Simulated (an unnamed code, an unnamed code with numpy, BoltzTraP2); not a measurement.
# Band extrema and thermoelectric coefficients of LiC, part 3 of 3

Aim: where do the bands of LiC have their extrema, how heavy are electrons and holes, and what Seebeck coefficient follows?

unnamed code; DFT PBEsol, scalar-relativistic, plane waves, PAW.

So far, gap on the ground-state mesh (eV): step 2 (a first look on a coarse mesh) 3.48; step 3 (the cell as tabulated) 3.24; step 4 (band mesh and path) 3.24; step 7 (curvature at the band edges) 3.24.

## 9. The same bands in BoltzTraP2

A public code on the same bands checks the own sums.

This step: DFT PBEsol, scalar-relativistic, plane waves, PAW; rigid bands, constant relaxation time (BoltzTraP2 26.3.1).

Launch:

```
$ btp2 -vv -n 2 interpolate -m 10 -e -0.2 -E 0.2 boltztrap.boltztrap
$ btp2 -vv -n 2 integrate interpolation.bt2 300:801:250
```

Run time: 4.3 s. Hardware: 2 threads of Arm Neoverse V2, shared host; peak memory 0.35 GiB; 4.8 s of CPU time.

Resolved: 1.6 or more steps of the interpolation mesh to the thermal or Fermi wavevector, and some 400 points in the thermal shell; interpolated between the rows of .condtens and .halltens to the stated doping. Transport, by row:

| T (K) | doping (cm^-3, + holes) | mu - E_VBM (eV) | S x (uV/K) | S y (uV/K) | S z (uV/K) | sigma/tau x (1/(Ω m s)) | sigma/tau y (1/(Ω m s)) | sigma/tau z (1/(Ω m s)) | kappa_e/tau x (W/(m K s)) | kappa_e/tau y (W/(m K s)) | kappa_e/tau z (W/(m K s)) | R_H xyz, B along z (cm³/C) | resolved by the mesh |
| --- | --- | --- | --- | --- | --- | --- | --- | --- | --- | --- | --- | --- | --- |
| 300 | -1.00e21 | 3.517 | -73.9 | -55.7 | -57.1 | 3.19e19 | 3.89e19 | 3.58e19 | 2.35e14 | 2.77e14 | 2.57e14 | -0.00551 | no |
| 300 | -3.00e20 | 3.407 | -112.3 | -83.8 | -85 | 8.38e18 | 1.41e19 | 1.26e19 | 6.32e13 | 1.01e14 | 9.18e13 | -0.0187 | no |
| 300 | -1.00e20 | 3.335 | -154.9 | -122.7 | -119.7 | 2.37e18 | 5.22e18 | 4.79e18 | 2.10e13 | 3.84e13 | 3.52e13 | -0.0592 | no |
| 300 | -3.00e19 | 3.275 | -198.8 | -181.9 | -179.7 | 6.69e17 | 1.62e18 | 1.51e18 | 6.11e12 | 1.18e13 | 1.08e13 | -0.21 | no |
| 300 | -1.00e19 | 3.235 | -271.8 | -260.4 | -256.9 | 2.24e17 | 5.48e17 | 5.15e17 | 1.90e12 | 3.75e12 | 3.52e12 | -0.635 | no |
| 300 | -1.00e18 | 3.17 | -460.1 | -452.2 | -446.4 | 2.25e16 | 5.50e16 | 5.23e16 | 1.83e11 | 3.61e11 | 3.46e11 | -6.41 | no |
| 300 | 1.00e18 | 0.1428 | 708.2 | 726.6 | 686.6 | 4.88e15 | 3.00e16 | 5.66e15 | 2.95e10 | 2.14e11 | 2.91e10 | 6.28 | yes |
| 300 | 1.00e19 | 0.083 | 510.5 | 529 | 488.8 | 4.87e16 | 3.00e17 | 5.64e16 | 2.95e11 | 2.14e12 | 2.91e11 | 0.628 | yes |
| 300 | 3.00e19 | 0.054 | 417.2 | 435.8 | 395.3 | 1.46e17 | 8.99e17 | 1.68e17 | 8.80e11 | 6.40e12 | 8.69e11 | 0.209 | yes |
| 300 | 1.00e20 | 0.0209 | 317.9 | 336.7 | 295.5 | 4.79e17 | 2.98e18 | 5.48e17 | 2.88e12 | 2.11e13 | 2.85e12 | 0.0629 | yes |
| 300 | 3.00e20 | -0.0125 | 234.1 | 253.6 | 211.1 | 1.39e18 | 8.85e18 | 1.54e18 | 8.21e12 | 6.11e13 | 8.09e12 | 0.0209 | yes |
| 300 | 1.00e21 | -0.0566 | 154 | 175.1 | 132.1 | 4.29e18 | 2.88e19 | 4.34e18 | 2.34e13 | 1.83e14 | 2.27e13 | 0.00627 | yes |
| 550 | -1.00e21 | 3.501 | -125.5 | -95.8 | -99.6 | 3.19e19 | 3.71e19 | 3.44e19 | 4.21e14 | 4.62e14 | 4.33e14 | -0.00548 | yes |
| 550 | -3.00e20 | 3.383 | -188.6 | -146.5 | -148.3 | 8.71e18 | 1.31e19 | 1.20e19 | 1.26e14 | 1.68e14 | 1.58e14 | -0.0185 | yes |
| 550 | -1.00e20 | 3.301 | -255.4 | -206.8 | -206.2 | 2.66e18 | 4.76e18 | 4.35e18 | 4.31e13 | 6.27e13 | 5.89e13 | -0.0568 | no |
| 550 | -3.00e19 | 3.228 | -338.5 | -290.2 | -288.5 | 7.64e17 | 1.48e18 | 1.36e18 | 1.33e13 | 1.98e13 | 1.86e13 | -0.194 | yes |
| 550 | -1.00e19 | 3.171 | -424.7 | -377.4 | -375.2 | 2.51e17 | 5.00e17 | 4.62e17 | 4.49e12 | 6.69e12 | 6.29e12 | -0.588 | yes |
| 550 | -1.00e18 | 3.059 | -618.7 | -572.3 | -569.7 | 2.50e16 | 5.03e16 | 4.66e16 | 4.49e11 | 6.71e11 | 6.32e11 | -5.9 | yes |
| 550 | 1.00e18 | 0.3201 | 796.5 | 823.6 | 775.4 | 3.81e15 | 2.78e16 | 3.78e15 | 3.00e10 | 2.52e11 | 2.79e10 | 6.2 | yes |
| 550 | 1.00e19 | 0.2108 | 598.3 | 625.4 | 577.2 | 3.81e16 | 2.78e17 | 3.77e16 | 3.03e11 | 2.53e12 | 2.81e11 | 0.62 | yes |
| 550 | 3.00e19 | 0.1585 | 504 | 531 | 482.8 | 1.14e17 | 8.34e17 | 1.13e17 | 9.09e11 | 7.57e12 | 8.41e11 | 0.206 | yes |
| 550 | 1.00e20 | 0.1005 | 401.1 | 428 | 380.1 | 3.78e17 | 2.77e18 | 3.72e17 | 3.01e12 | 2.51e13 | 2.78e12 | 0.0619 | yes |
| 550 | 3.00e20 | 0.0458 | 308.6 | 335.4 | 288.1 | 1.12e18 | 8.28e18 | 1.08e18 | 8.88e12 | 7.40e13 | 8.17e12 | 0.0206 | yes |
| 550 | 1.00e21 | -0.0198 | 210.7 | 237.1 | 192 | 3.52e18 | 2.72e19 | 3.28e18 | 2.82e13 | 2.36e14 | 2.56e13 | 0.00611 | yes |
| 800 | -1.00e21 | 3.477 | -168.5 | -131.6 | -135.2 | 3.17e19 | 3.47e19 | 3.24e19 | 5.85e14 | 5.88e14 | 5.50e14 | -0.00544 | yes |
| 800 | -3.00e20 | 3.346 | -247 | -198.5 | -201.4 | 9.00e18 | 1.20e19 | 1.10e19 | 1.82e14 | 2.11e14 | 1.99e14 | -0.0183 | yes |
| 800 | -1.00e20 | 3.25 | -327.7 | -272.8 | -274.5 | 2.87e18 | 4.26e18 | 3.92e18 | 6.24e13 | 7.70e13 | 7.30e13 | -0.0553 | yes |
| 800 | -3.00e19 | 3.158 | -423.8 | -366.4 | -367.4 | 8.44e17 | 1.31e18 | 1.21e18 | 1.91e13 | 2.41e13 | 2.29e13 | -0.186 | yes |
| 800 | -1.00e19 | 3.079 | -515.7 | -457.7 | -458.5 | 2.79e17 | 4.42e17 | 4.07e17 | 6.43e12 | 8.15e12 | 7.75e12 | -0.559 | yes |
| 800 | -1.00e18 | 2.919 | -712.7 | -654.5 | -655.1 | 2.78e16 | 4.44e16 | 4.09e16 | 6.43e11 | 8.18e11 | 7.78e11 | -5.6 | yes |
| 800 | 1.00e18 | 0.5139 | 841.9 | 860.7 | 824.9 | 3.19e15 | 2.59e16 | 2.91e15 | 3.73e10 | 2.60e11 | 3.26e10 | 5.92 | yes |
| 800 | 1.00e19 | 0.3551 | 643.9 | 662.3 | 626.6 | 3.19e16 | 2.58e17 | 2.91e16 | 3.81e11 | 2.61e12 | 3.28e11 | 0.592 | yes |
| 800 | 3.00e19 | 0.2791 | 549.4 | 567.7 | 532.1 | 9.57e16 | 7.75e17 | 8.71e16 | 1.14e12 | 7.82e12 | 9.85e11 | 0.197 | yes |
| 800 | 1.00e20 | 0.1954 | 446 | 464.2 | 428.8 | 3.18e17 | 2.58e18 | 2.88e17 | 3.82e12 | 2.60e13 | 3.28e12 | 0.0591 | yes |
| 800 | 3.00e20 | 0.1176 | 352.3 | 370 | 335.4 | 9.43e17 | 7.71e18 | 8.50e17 | 1.14e13 | 7.76e13 | 9.80e12 | 0.0196 | yes |
| 800 | 1.00e21 | 0.0275 | 251.4 | 267.5 | 235.8 | 3.03e18 | 2.54e19 | 2.67e18 | 3.81e13 | 2.54e14 | 3.23e13 | 0.00579 | yes |

Where its mesh resolves the carriers it lies within 1 µV/K of the own sums, in the mean over directions.

## 10. What came out

```yaml
gap: 3.239 eV, indirect
valence_band_maximum: W
conduction_band_minimum: Γ
electron_masses_m: 0.459, 0.494, 1.31
hole_masses_m: 0.864, 3.73, 4.74
hole_valleys: 2
seebeck_coefficient_at_300_k_n_type_1e19_cm_minus3_x_y_z: -274, -261, -261 µV/K
seebeck_coefficient_at_300_k_p_type_1e19_cm_minus3_x_y_z: 510, 530, 490 µV/K
```

What this shows: LiC has an indirect gap of 3.24 eV at this level, from W to Γ, with conductivity masses of 0.60 mₑ (from the curvature) for electrons and 1.8 mₑ for holes. The conduction valley is anisotropic: its heaviest mass is 2.9 times its lightest. A second conduction valley lies only 0.115 eV higher and fills at high doping or temperature. At 1e20 cm⁻³ and 300 K the power factor over τ is larger for holes, by a factor of 2.2; equal relaxation times are assumed, which favours heavy bands. BoltzTraP2 and the finer own interpolation differ by 0 µV/K in the median over 6 shared points, 1 at most. Between 1e17 and 1e18 cm⁻³ the Seebeck coefficient of holes falls by 198 µV/K, the (k/e) ln 10 = 198 µV/K a decade of a non-degenerate gas. At 300 K and 1e18 cm⁻³ the holes give a Lorenz number of 2.24e-8 V²/K², against 1.86e-8 for one parabolic band: non-parabolic or further bands raise it, and so does an edge that the interpolation resolves poorly, so the value is rough. At 300 K and 1e18 cm⁻³ the electrons give a Lorenz number of 2.25e-8 V²/K², against 1.86e-8 for one parabolic band: non-parabolic or further bands raise it, and so does an edge that the interpolation resolves poorly, so the value is rough. Semilocal functionals usually give gaps that are too small, and light masses that are too light along with them. The cell is held at the given size, where this functional leaves a pressure of -1.9 GPa; gaps, masses and elastic constants belong to that cell. Principal masses come from a fit over all directions and scatter against single directions by up to about 15 % where the bands are not parabolic.

[Launcher and loader lines and one remark on files are left out of these logs.]

[Logs are printed without paths, hosts, clocks, repeated set-up lines and the standing remarks that a program may print on its own settings, such as how far it seeks lower states.]

[Hosts, paths, dates, database ids (printed as entryN), source tags and the programs' standing remarks are cut or masked in the printed files.]
